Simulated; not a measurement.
Rows from a G0W0 calculation on F on the H site in NaH (32-atom cell) (G0W0 on PBEsol, plane waves, PAW; PAW set soft_1; 2×2×2 mesh, 553 empty bands, screening to 90 eV, PAW set soft_1 files), in eV. Spin-orbit coupling is left out.

```
row                         k  band  start       Σx  Σc at the solution      Vxc
  A  (-0.500, -0.500, -0.500)    v3  0.743  -14.016               2.275  -10.334
  B  (-0.500, -0.500, -0.500)    c5  6.184   -5.070              -3.370   -9.345
  C  (-0.500, -0.500, -0.500)    c2  4.507   -3.803              -3.118   -7.745
  D  (-0.500, -0.500, -0.500)    v1  0.780  -13.986               2.273  -10.318
  E  (-0.500, -0.500, -0.500)    c1  4.264   -3.547              -3.121   -7.474
```

Work out each quasiparticle level and how far it moved.

The quasiparticle equation reads E = start + Σx + Σc(E) − Vxc.

```
row  E (eV)  shift (eV)
  A  -0.664      −1.407
  B   7.089      +0.904
  C   5.331      +0.824
  D  -0.616      −1.396
  E   5.071      +0.806
```

Limits: not at the basis limit; coarse k mesh.

Measured cost: 2.5 min on 4 threads of Arm Neoverse V2, shared host (G0W0, PBEsol, Na16H15F, 32 atoms, k-mesh 2×2×2, cutoff 420 eV, 553 empty bands, screening cutoff 90 eV, contour deformation).

[Paths, hosts, dates, memory and timing lines, banners, echoed tables and standing remarks are left out of the program output.]

[Logs are printed without paths, hosts, clocks, repeated set-up lines and the standing remarks that a program may print on its own settings, such as how far it seeks lower states.]

[Runs of the session that timed out or met a known fault of the program may be left out.]

[Cells called generated may have been cut or substituted from an entry of the Crystallography Open Database or the Materials Project.]

[Hosts, paths, dates, database ids (printed as entryN), source tags and the programs' standing remarks are cut or masked in the printed files.]
